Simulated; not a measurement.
Planning a run of the program on FeS2 (Pa-3). The input:

```yaml
crystal:
  lattice:
    - [5.4178, 0.0, 0.0]
    - [0.0, 5.4178, 0.0]
    - [0.0, 0.0, 5.4178]
  atoms:
    - { symbol: Fe, position: [0.0, 0.0, 0.0] }
    - { symbol: Fe, position: [0.5, 0.0, 0.5] }
    - { symbol: Fe, position: [0.5, 0.5, 0.0] }
    - { symbol: Fe, position: [0.0, 0.5, 0.5] }
    - { symbol: S, position: [0.38482, 0.38482, 0.38482] }
    - { symbol: S, position: [0.11518, 0.61518, 0.88482] }
    - { symbol: S, position: [0.88482, 0.11518, 0.61518] }
    - { symbol: S, position: [0.61518, 0.88482, 0.11518] }
    - { symbol: S, position: [0.61518, 0.61518, 0.61518] }
    - { symbol: S, position: [0.88482, 0.38482, 0.11518] }
    - { symbol: S, position: [0.11518, 0.88482, 0.38482] }
    - { symbol: S, position: [0.38482, 0.11518, 0.88482] }
kpoints:
  mp_grid: { grid: [4, 4, 4] }
hamiltonian:
  xc: pbe
scf:
  occupations: { method: fixed }
  n_extra_bands: 109
output:
  optics: { e_range: [0, 25], de: 0.1, sigma: 0.2 }
```

```sh
dft run input.yaml --threads 3 --pin off --max-ram 92160MiB --backend cuda --events-out ev --progress --plain --runs-dir out --devices 1 --max-vram 13GiB
```

**Question.** How long will it take on 1 × NVIDIA H100 80GB HBM3 (shared by 6 runs) with 3 threads of AMD EPYC 7R13 (Zen 3), shared host, and how much memory?

It took 44 s; on shared hardware allow 22 s to 88 s. Peak host memory was 2.0 GiB.

[Paths, hosts, dates, memory and timing lines, banners, echoed tables and standing remarks are left out of the program output.]

[Logs are printed without paths, hosts, clocks, repeated set-up lines and the standing remarks that a program may print on its own settings, such as how far it seeks lower states.]

[Runs of the session that timed out or met a known fault of the program may be left out.]

[Cells called generated may have been cut or substituted from an entry of the Crystallography Open Database or the Materials Project.]

[Hosts, paths, dates, database ids (printed as entryN), source tags and the programs' standing remarks are cut or masked in the printed files.]
